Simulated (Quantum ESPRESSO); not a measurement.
# Calculated records

## SrO (Fm-3m): zone-centre phonons

It takes space group Fm-3m (No. 225, cubic). Conventional cell: a = 5.061 Å, b = 5.061 Å, c = 5.061 Å, α = 90.00°, β = 90.00°, γ = 90.00°. Nearest to Sr lie 6 O at 2.53 Å. Nearest to O lie 6 Sr at 2.53 Å. Farther neighbours and most contacts between anions are not listed.

| Property | Result |
| --- | --- |
| method | DFT LDA, scalar-relativistic, plane waves, PseudoDojo norm-conserving pseudopotentials |
| program | Quantum ESPRESSO 7.5 |
| settings of one run | cutoff 92 Ry, 8×8×8 k-mesh, fixed occupations, response threshold 1.00e-18, field response on, q point (0, 0, 0) |
| notes | The database entry behind the starting cell differs from later determinations by our own check (about 0.5 % short). These are harmonic frequencies at zero temperature: anharmonic shifts and linewidths and thermal expansion are left out. |
| space group after relaxation | Fm-3m |
| volume per atom | 16.2 Å³ |
| gap on the k-mesh | 3.13 eV |
| highest optical zone-centre mode (no LO-TO term) | 216.7 cm⁻¹ |
| highest mode moved by the LO-TO term | 474.4 cm⁻¹ |
| mean high-frequency dielectric constant | 3.86 |
| largest Born charge in size (third of the trace) | 2.48 e |
| mean static dielectric constant | 18.5 |
| imaginary optical modes at the zone centre (no q mesh in this session) | none |

At the LDA level the optical modes of SrO (Fm-3m) at the zone centre (no LO-TO term) lie at 217 cm⁻¹. Along the directions run, the highest mode that the macroscopic field moves lies at 474 cm⁻¹.

Measured cost of this study's runs, whether or not they are used above (LDA, SrO, 2 atoms), on shared hosts:

| program | run | k-mesh | cutoff | hardware | runs | wall time |
| --- | --- | --- | --- | --- | --- | --- |
| Quantum ESPRESSO's pw.x | SCF | 6×6×6 | 92 Ry | 4 MPI ranks of Arm Neoverse V2 | 1 | 3.4 s |
| Quantum ESPRESSO's pw.x | cell relaxation | 8×8×8 | 110 Ry | 4 MPI ranks of Arm Neoverse V2 | 1 | 32 s |
| Quantum ESPRESSO's pw.x | SCF | 8×8×8 | 92 Ry | 4 MPI ranks of Arm Neoverse V2 | 5 | 6.4 to 7 s each |
| Quantum ESPRESSO's ph.x | phonons by linear response | 8×8×8 | 92 Ry | 4 MPI ranks of Arm Neoverse V2 | 5 | 1.7 to 1.8 min each |
| Quantum ESPRESSO's dynmat.x | zone-centre modes, IR and Raman | 8×8×8 | 92 Ry | 1 thread of Arm Neoverse V2 | 2 | 0.47 s each |

Each time is that of one step. Some steps read the files of earlier runs, which need not all be listed here.

[Hosts, paths, dates, database ids (printed as entryN), source tags and the programs' standing remarks are cut or masked in the printed files.]
